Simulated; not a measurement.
# Collinear magnetic orders of MnSe

Wanted: the moments of MnSe and the energy of each order that was tried.

Program: an electronic-structure code. Level of theory: PBE with U = 4 eV on Mn d; plane-wave spin-polarised DFT, collinear, PAW, self-consistent single point; PAW set soft_1. Results are calculated unless marked as measured.

The database entry behind the starting cell differs from later determinations by our own check (about 0.4 % short), so it need not match the best structure at ambient conditions.

### 1. Starting point

Symmetry: Fm-3m, No. 225, cubic system. Conventional cell: a = 5.440 Å, b = 5.440 Å, c = 5.440 Å, α = 90.00°, β = 90.00°, γ = 90.00°. Nearest to Mn lie 6 Se at 2.72 Å. Se has 6 Mn at 2.72 Å nearest. Farther neighbours and most contacts between anions are not listed.

### 2. Start 1: ferro +

The first start has every moment pointing the same way.

Input file input.yaml:

```yaml
crystal:
  lattice:
    - [0.0, 2.72, 2.72]
    - [2.72, 0.0, 2.72]
    - [2.72, 2.72, 0.0]
  atoms:
    - { symbol: Mn, position: [0.0, 0.0, 0.0], spin: 4.5 }
    - { symbol: Se, position: [0.5, 0.5, 0.5] }
magnetization:
  spin_polarized: true
kpoints:
  mp_grid: { grid: [8, 8, 8] }
hamiltonian:
  xc: pbe
  hubbard:
    sites: [{ species: Mn, l: d, u_eff: 4.0 }]
    projectors: ortho-atomic
  pseudopotentials: { kind: paw, paw: { folder: soft_1 } }
scf:
  occupations: { method: fermi_dirac, width: 0.05 }
checkpoint:
  write: ground.run
  compress: false
  write_wavefunctions: false
  write_every: 100000
```

Run with:

```console
$ dft run input.yaml --threads 4 --pin off --max-ram 8192MiB --backend cpu --events-out ev --progress --plain --runs-dir out
```

Numbers of over 12 decimals in the logs are rounded to 6 here.

Output:

```text
Engine: dft, x86_64-unknown-linux-gnu
Pseudopotentials: kind: paw
Pseudopotential: Mn, paw, valence charge 15, recommended cutoff 420 eV (normal), soft_1/Mn.paw
Pseudopotential: Se, paw, valence charge 16, recommended cutoff 420 eV (normal), soft_1/Se.paw
Functional definition: PBE
  parameter kappa = 0.804
  parameter beta = 0.066725
  exchange = pbe_x(kappa = kappa, mu = beta*pi^2/3)
  correlation = pbe_c(beta = beta)
Crystal: 2 atoms, lattice volume = 40.247 Å³
Basis set: ecut = 420 eV, 749 PW (Γ)
Bands: 22, of which v1, the nominal top of the filled ones, is band 16 counted from 1 (15 counted from 0)
Symmetry: 48 space group operations
Space group: Fm-3m (ITA 225), of the structure as read, at distance tolerance 3.4e-5 Å
Magnetic group: BNS 225.116 (UNI 1618), of the structure as read, at distance tolerance 3.4e-5 Å
k-points: 29 of 512
Non-local potential: Mn, projectors of the file, l = 0: 3, l = 1: 2, l = 2: 3, l = 3: 1
Non-local potential: Se, projectors of the file, l = 0: 2, l = 1: 2, l = 2: 3, l = 3: 1
PAW form: soft (Blöchl's): semilocal exchange-correlation on the pseudo side does not see the compensation charge
PAW one-centre angular grid: Mn, 590 points (default); XC on 64 Gauss nodes
PAW one-centre angular grid: Se, 590 points (default); XC on 64 Gauss nodes
Initial density: superposition of atomic densities (chi_scale 0.1, normalization cell, long waves kept (reshape's long-wave potential 0.00 eV rms))
Starting moments: Σ|m| = 4.5 μB on 1 of 2 sites
Initial wavefunctions: pseudopotential atomic-orbital guess
Functional: x = pbe(κ = 0.804, μ = 0.219515), c = pbe(β = 0.066725)
SCF iter   1: F=—  HF=-9369.247469 eV  |F-HF|=—  |Δ(HF+E_count)|=         —  Δρ=1.03e-1 (↑7.36e-2 ↓1.03e-1)  dr2=1.32e1  dr2_m=1.17e-1  M=4.214 μB ∫|m|=4.217 μB  β_m=0.30  ethr=3.10e-3  ⟨swp⟩=5.1  Hψ=5200  notcnv=0
preconditioner: auto → Kerker (q_TF=auto, 2.612 Å⁻¹)  [metal: Δε(μ)=0.020 eV  Ē_g=10.345 eV  σ=0.050 eV  W_gap=0.10  n_scr=14 (ndim 8)  ℏωp=21.1 eV  f_vac=0.000  D(μ)=3.11/eV (n_scr^D=26)]
spin=Collinear: Kerker preconditioning applied to the charge; magnetization (m = ρ↑ − ρ↓) channel mixes plain (no charge-response kernel on spin).
SCF iter   2: F=—  HF=-9367.729615 eV  |F-HF|=—  |Δ(HF+E_count)|=    1.52e0  Δρ=3.71e-2 (↑3.71e-2 ↓2.04e-2)  dr2=6.69e-1  dr2_m=1.88e-1  M=4.963 μB ∫|m|=4.966 μB  β_m=1.00  ethr=3.10e-3  ⟨swp⟩=3.0  Hψ=3178  notcnv=0  defer=16
preconditioner: auto → none  [insulator: Δε(μ)=0.170 eV  Ē_g=10.281 eV  σ=0.050 eV  W_gap=0.61  n_scr=14 (ndim 8)  ℏωp=21.1 eV  f_vac=0.000  D(μ)=0.39/eV (n_scr^D=0)  ε∞_Penn≈5.2]
SCF iter   3: F=—  HF=-9367.715684 eV  |F-HF|=—  |Δ(HF+E_count)|=   1.39e-2  Δρ=1.43e-2 (↑1.43e-2 ↓9.14e-3)  dr2=1.65e-1  dr2_m=9.92e-3  M=5.000 μB ∫|m|=5.003 μB  β_m=1.00  ethr=2.16e-3  ⟨swp⟩=2.1  Hψ=1994  notcnv=0  defer=29
SCF iter   4: F=—  HF=-9367.721859 eV  |F-HF|=—  |Δ(HF+E_count)|=   6.17e-3  Δρ=3.57e-3 (↑2.00e-3 ↓3.57e-3)  dr2=5.65e-3  dr2_m=1.36e-3  M=5.000 μB ∫|m|=5.003 μB  β_m=0.30  ethr=5.34e-4  ⟨swp⟩=3.2  Hψ=2389  notcnv=0  defer=29
Mixer restart at iter 4: flushing history
spin-set hold released at iteration 4 (site moments contracting): the magnetisation degrees of freedom join the quasi-Newton model from the next iteration; the mixer history was flushed
SCF iter   5: F=—  HF=-9367.774736 eV  |F-HF|=—  |Δ(HF+E_count)|=   5.29e-2  Δρ=2.46e-3 (↑1.52e-3 ↓2.46e-3)  dr2=1.70e-3  dr2_m=8.64e-4  M=5.000 μB ∫|m|=5.003 μB  β_m=0.65  ethr=1.82e-5  ⟨swp⟩=2.3  Hψ=2510  notcnv=0  defer=29
SCF iter   6: F=—  HF=-9367.829243 eV  |F-HF|=—  |Δ(HF+E_count)|=   5.45e-2  Δρ=1.15e-3 (↑9.42e-4 ↓1.15e-3)  dr2=1.65e-3  dr2_m=5.72e-5  M=5.000 μB ∫|m|=5.002 μB  β_m=0.58  ethr=5.48e-6  ⟨swp⟩=2.1  Hψ=2497  notcnv=0  defer=29
SCF iter   7: F=—  HF=-9367.828886 eV  |F-HF|=—  |Δ(HF+E_count)|=   3.57e-4  Δρ=4.75e-4 (↑4.75e-4 ↓1.88e-4)  dr2=4.76e-5  dr2_m=3.38e-5  M=5.000 μB ∫|m|=5.002 μB  β_m=0.62  ethr=5.33e-6  ⟨swp⟩=2.0  Hψ=1968  notcnv=0  defer=29
SCF iter   8: F=—  HF=-9367.828883 eV  |F-HF|=—  |Δ(HF+E_count)|=   2.36e-6  Δρ=1.24e-4 (↑1.24e-4 ↓1.10e-4)  dr2=6.71e-6  dr2_m=3.23e-6  M=5.000 μB ∫|m|=5.002 μB  β_m=0.64  ethr=1.54e-7  ⟨swp⟩=2.0  Hψ=2168  notcnv=0  defer=28
SCF iter   9: F=—  HF=-9367.828887 eV  |F-HF|=—  |Δ(HF+E_count)|=   3.10e-6  Δρ=3.52e-5 (↑3.35e-5 ↓3.52e-5)  dr2=1.06e-7  dr2_m=4.08e-7  M=5.000 μB ∫|m|=5.002 μB  β_m=0.67  ethr=2.16e-8  ⟨swp⟩=2.4  Hψ=2030  notcnv=0  defer=28
SCF iter  10: F=-9367.828887 eV  HF=-9367.828887 eV  |F-HF|=6.17e-8  |Δ(HF+E_count)|=   4.09e-7  Δρ=1.21e-5 (↑1.06e-5 ↓1.21e-5)  dr2=1.36e-9  dr2_m=4.66e-8  M=5.000 μB ∫|m|=5.002 μB  ethr=3.23e-10  ⟨swp⟩=3.0  Hψ=2967  notcnv=0
SCF 1 converged in 10 iterations: F = -9367.828887 eV  dr2 = 1.36e-9
  greatest PAW one-centre occupation: 1.000 electrons in one spin orbital (limit 2), on the Mn atom at site 0 (counted from 0), in its partial waves of l = 1
SCF converged after 10 iterations
Magnetization: 5.0000 μB (18.0000 up, 13.0000 down)
Absolute magnetization: 5.0001 μB (∫|ρ↑−ρ↓|, with the PAW one-centre terms)
Spin contamination: 0.0150 ħ² per cell (⟨S²⟩ above its minimum at these occupations)
Per-site moments (μB) at R_I (Å): [(4.564165, 1.122), (0.083613, 1.122)]
Free energy (F): -9367.828887 eV
Harris-Foulkes:  -9367.828887 eV  (|F-HF|=6.17e-8)
Internal energy: -9367.828277 eV  (E = F + TS)
E sigma→0 (E₀):  -9367.828582 eV
Entropy (-TS):   -0.000610 eV (-0.305 meV/atom)
Fermi energy:    10.942910 eV
--- Per-component energies (eV) ---
  E_band       = -666.697173
  E_kinetic    = 423.378015
  E_local      = -4856.017113  (includes V_loc(G=0)·N_el)
  E_nonlocal   = 112.521428
  E_hartree    = 2217.164907
  E_xc         = -192.136833
  E_vxc        = -227.037151  (∫ρ·V_xc dr)
  E_hubbard    = 0.547189  (on-site DFT+U / exact-exchange correction)
  E_vhub       = -9.425541  (the Hubbard potential's part of the band-sum identity)
  E_paw        = -3462.269495  (= ΣΔE_a)
  E_vpaw       = -544.447291  (= ΣTr[D̂ρ^β])
  E_aug_tail   = -0.000281  (compensation charges beyond the density's cutoff)
  E_ewald      = -3611.016093
  E_smearing   = -0.000610  (= −TS)
  E_closure    = 0.000000  (closes the sum)
  Σ components = -9367.828887   (vs F -9367.828887, Δ=0.00e0)
Occupation matrices written to <dir>
```

Run time: 1.2 s. Hardware: 4 threads of AMD EPYC 9R45, shared host; peak memory 0.37 GiB.

Site moment by atom:

```
atom  site moment (μB)
 Mn1              4.56
 Se2              0.08
```

The run ends ferromagnetic, with moments up to 4.56 μB.

### 3. Start 2: antiferro q=(0,1/2,1/2) +−

Wavevectors q are in fractions of the reciprocal vectors of the first cell as typed.

Now an order with opposed moments, at the same cutoff and smearing.

The shells start from the occupation matrices of the lowest run so far, in the hope that the orders share one orbital state.

This order needs a doubled cell of 4 atoms.

Input file input.yaml:

```yaml
crystal:
  lattice:
    - [0.0, 2.72, 2.72]
    - [5.44, 0.0, 5.44]
    - [5.44, 2.72, 2.72]
  atoms:
    - { symbol: Mn, position: [0.0, 0.0, 0.0], spin: 4.5 }
    - { symbol: Mn, position: [0.0, 0.5, 0.0], spin: -4.5 }
    - { symbol: Se, position: [0.5, 0.0, 0.5] }
    - { symbol: Se, position: [0.5, 0.5, 0.5] }
magnetization:
  spin_polarized: true
kpoints:
  mp_grid: { grid: [8, 4, 8] }
hamiltonian:
  xc: pbe
  hubbard:
    occupation_matrices:
      a0_more:
        matrix:
          - [0.993, 0.0, 0.0, 0.0, 0.0]
          - [0.0, 0.998, 0.0, 0.0, 0.0]
          - [0.0, 0.0, 0.998, 0.0, 0.0]
          - [0.0, 0.0, 0.0, 0.993, 0.0]
          - [0.0, 0.0, 0.0, 0.0, 0.998]
      a0_less:
        matrix:
          - [0.1053, 0.0, 0.0, 0.0, 0.0]
          - [0.0, 0.0227, 0.0, 0.0, 0.0]
          - [0.0, 0.0, 0.0227, 0.0, 0.0]
          - [0.0, 0.0, 0.0, 0.1053, 0.0]
          - [0.0, 0.0, 0.0, 0.0, 0.0227]
    sites:
      - { site: 0, l: d, u_eff: 4.0, starting_ns: [{ spin: up, occupation_matrix: a0_more }, { spin: down, occupation_matrix: a0_less }] }
      - { site: 1, l: d, u_eff: 4.0, starting_ns: [{ spin: up, occupation_matrix: a0_less }, { spin: down, occupation_matrix: a0_more }] }
    projectors: ortho-atomic
  pseudopotentials: { kind: paw, paw: { folder: soft_1 } }
scf:
  occupations: { method: fermi_dirac, width: 0.05 }
  lower_state_search: "off"
checkpoint:
  write: ground.run
  compress: false
  write_wavefunctions: false
  write_every: 100000
```

Output:

```text
[...]
Crystal: 4 atoms, lattice volume = 80.495 Å³
Basis set: ecut = 420 eV, 1539 PW (Γ)
Bands: 43, of which v1, the nominal top of the filled ones, is band 31 counted from 1 (30 counted from 0)
Symmetry: 16 space group operations
[...]
k-points: 39 of 256
[...]
Starting moments: Σ|m| = 9 μB on 2 of 4 sites
Starting magnetic order: antiferromagnet; a translation exchanges its spin sublattices: spin-degenerate at every k-point
[...]
SCF iter   1: F=—  HF=-18738.747361 eV  |F-HF|=—  |Δ(HF+E_count)|=         —  Δρ=9.14e-2 (↑9.14e-2 ↓9.14e-2)  dr2=2.73e1  dr2_m=2.85e-1  M=0.000 μB ∫|m|=8.152 μB  β_m=0.30  ethr=3.10e-3  ⟨swp⟩=5.1  Hψ=5708  notcnv=0  defer=5
[...]
SCF iter   2: F=—  HF=-18735.549923 eV  |F-HF|=—  |Δ(HF+E_count)|=    3.20e0  Δρ=2.96e-2 (↑2.96e-2 ↓2.96e-2)  dr2=1.23e0  dr2_m=3.81e-1  M=0.000 μB ∫|m|=9.511 μB  β_m=1.00  ethr=3.10e-3  ⟨swp⟩=3.1  Hψ=3829  notcnv=0  defer=87
[...]
spin=Collinear: Resta preconditioning applied to the charge; magnetization (m = ρ↑ − ρ↓) channel mixes plain (no charge-response kernel on spin).
SCF iter   3: F=—  HF=-18735.516617 eV  |F-HF|=—  |Δ(HF+E_count)|=   3.33e-2  Δρ=1.26e-2 (↑1.26e-2 ↓1.26e-2)  dr2=3.95e-1  dr2_m=1.59e-2  M=0.000 μB ∫|m|=9.627 μB  β_m=1.00  ethr=1.99e-3  ⟨swp⟩=2.2  Hψ=2309  notcnv=0  defer=153
[...]
SCF iter  12: F=-18735.684602 eV  HF=-18735.684602 eV  |F-HF|=8.37e-11  |Δ(HF+E_count)|=   5.42e-8  Δρ=8.27e-7 (↑8.27e-7 ↓8.27e-7)  dr2=1.06e-9  dr2_m=1.98e-10  M=0.000 μB ∫|m|=9.749 μB  ethr=7.21e-11  ⟨swp⟩=3.2  Hψ=4068  notcnv=0
SCF 1 converged in 12 iterations: F = -18735.684602 eV  dr2 = 1.06e-9
[...]
SCF converged after 12 iterations
Magnetization: 0.0000 μB (31.0000 up, 31.0000 down)
Absolute magnetization: 9.7492 μB (∫|ρ↑−ρ↓|, with the PAW one-centre terms)
[...]
Per-site moments (μB) at R_I (Å): [(4.537284, 1.122000), (-4.537284, 1.122), (-0.025020, 1.122), (0.025020, 1.122000)]
Free energy (F): -18735.684602 eV
[...]
Internal energy: -18735.683951 eV  (E = F + TS)
E sigma→0 (E₀):  -18735.684276 eV
Entropy (-TS):   -0.000651 eV (-0.163 meV/atom)
Fermi energy:    10.898323 eV
[...]
--- Specified on-site occupations, and those of the state reported ---
  electrons in the specified blocks: 10.5174 specified, 10.5362 found
  site 1 (l=d) ↑: largest change of an orbital's occupation 0.0038; electrons 0.2787 specified, 0.2890 found; spectral distance 0.0053
  site 0 (l=d) ↓: largest change of an orbital's occupation 0.0038; electrons 0.2787 specified, 0.2890 found; spectral distance 0.0053
[...]
Occupation matrices written to <dir>
```

It took 0.98 s on 4 threads; peak memory 0.6 GiB.

Site moment by atom:

```
atom  site moment (μB)
 Mn1              4.54
 Mn2             -4.54
 Se3             -0.03
 Se4              0.03
```

The run ends antiferromagnetic, with moments up to 4.54 μB, 6.71 meV an atom below the first run in free energy.

### 4. Run 3 (antiferro q=(0,0,1/2) +−)

The density is converged from the given moments; the state reached depends on that start.

To compare like with like, the orbital state of the lowest run so far is carried over.

This order needs a doubled cell of 4 atoms.

This run holds the same structure in another cell (b 7.693 → 3.847 Å, c 6.663 → 7.693 Å, α 30.0 → 60.0°, β 54.7 → 60.0°).

Input file input.yaml:

```yaml
crystal:
  lattice:
    - [0.0, 2.72, 2.72]
    - [2.72, 0.0, 2.72]
    - [5.44, 5.44, 0.0]
  atoms:
    - { symbol: Mn, position: [0.0, 0.0, 0.0], spin: 4.5 }
    - { symbol: Mn, position: [0.0, 0.0, 0.5], spin: -4.5 }
    - { symbol: Se, position: [0.5, 0.5, 0.25] }
    - { symbol: Se, position: [0.5, 0.5, 0.75] }
magnetization:
  spin_polarized: true
kpoints:
  mp_grid: { grid: [8, 8, 4] }
hamiltonian:
  xc: pbe
  hubbard:
    occupation_matrices:
      a0_more:
        matrix:
          - [0.9926, 0.0, 0.0, 0.0, 0.0]
          - [0.0, 0.9978, 0.0, 0.0, 0.0]
          - [0.0, 0.0, 0.998, 0.0, 0.0]
          - [0.0, 0.0, 0.0, 0.9926, 0.0]
          - [0.0, 0.0, 0.0, 0.0, 0.9978]
      a0_less:
        matrix:
          - [0.1083, 0.0, 0.0, 0.0014, 0.0]
          - [0.0, 0.0252, 0.0, 0.0, 0.0]
          - [0.0, 0.0, 0.0234, 0.0, 0.0]
          - [0.0014, 0.0, 0.0, 0.1068, 0.0]
          - [0.0, 0.0, 0.0, 0.0, 0.0252]
    sites:
      - { site: 0, l: d, u_eff: 4.0, starting_ns: [{ spin: up, occupation_matrix: a0_more }, { spin: down, occupation_matrix: a0_less }] }
      - { site: 1, l: d, u_eff: 4.0, starting_ns: [{ spin: up, occupation_matrix: a0_less }, { spin: down, occupation_matrix: a0_more }] }
    projectors: ortho-atomic
  pseudopotentials: { kind: paw, paw: { folder: soft_1 } }
scf:
  occupations: { method: fermi_dirac, width: 0.05 }
  lower_state_search: "off"
checkpoint:
  write: ground.run
  compress: false
  write_wavefunctions: false
  write_every: 100000
```

Output:

```text
[...]
Free energy (F): -18735.747754 eV
[...]
Internal energy: -18735.747754 eV  (E = F + TS)
E sigma→0 (E₀):  -18735.747754 eV
Entropy (-TS):   -0.000000 eV (-0.000 meV/atom)
Fermi energy:    10.981115 eV
[...]
--- Specified on-site occupations, and those of the state reported ---
  electrons in the specified blocks: 10.5354 specified, 10.6003 found
[...]
Occupation matrices written to <dir>
[key lines of the parts left out:]
SCF converged after 12 iterations
Magnetization: 0.0000 μB (31.0000 up, 31.0000 down)
```

Elapsed: 2.6 s, on 4 threads; peak memory 0.95 GiB; 9.4 s of CPU time.

Site moment by atom:

| atom | site moment (μB) |
| --- | --- |
| Mn1 | 4.47 |
| Mn2 | -4.47 |
| Se3 | 0.00 |
| Se4 | 0.00 |

The run ends antiferromagnetic, with moments up to 4.47 μB, 22.5 meV an atom below the first run in free energy.

(Continued in part 2 of 2.)

[Logs and program files are shortened in this print: banners, set-up blocks, solver, clock and traceback lines can be left out without a mark of their own.]

[Logs are printed without paths, hosts, clocks, repeated set-up lines and the standing remarks that a program may print on its own settings, such as how far it seeks lower states.]

[Hosts, paths, dates, database ids (printed as entryN), source tags and the programs' standing remarks are cut or masked in the printed files.]

[Where a cell is said to come from a database of computed structures, the database is the Materials Project.]
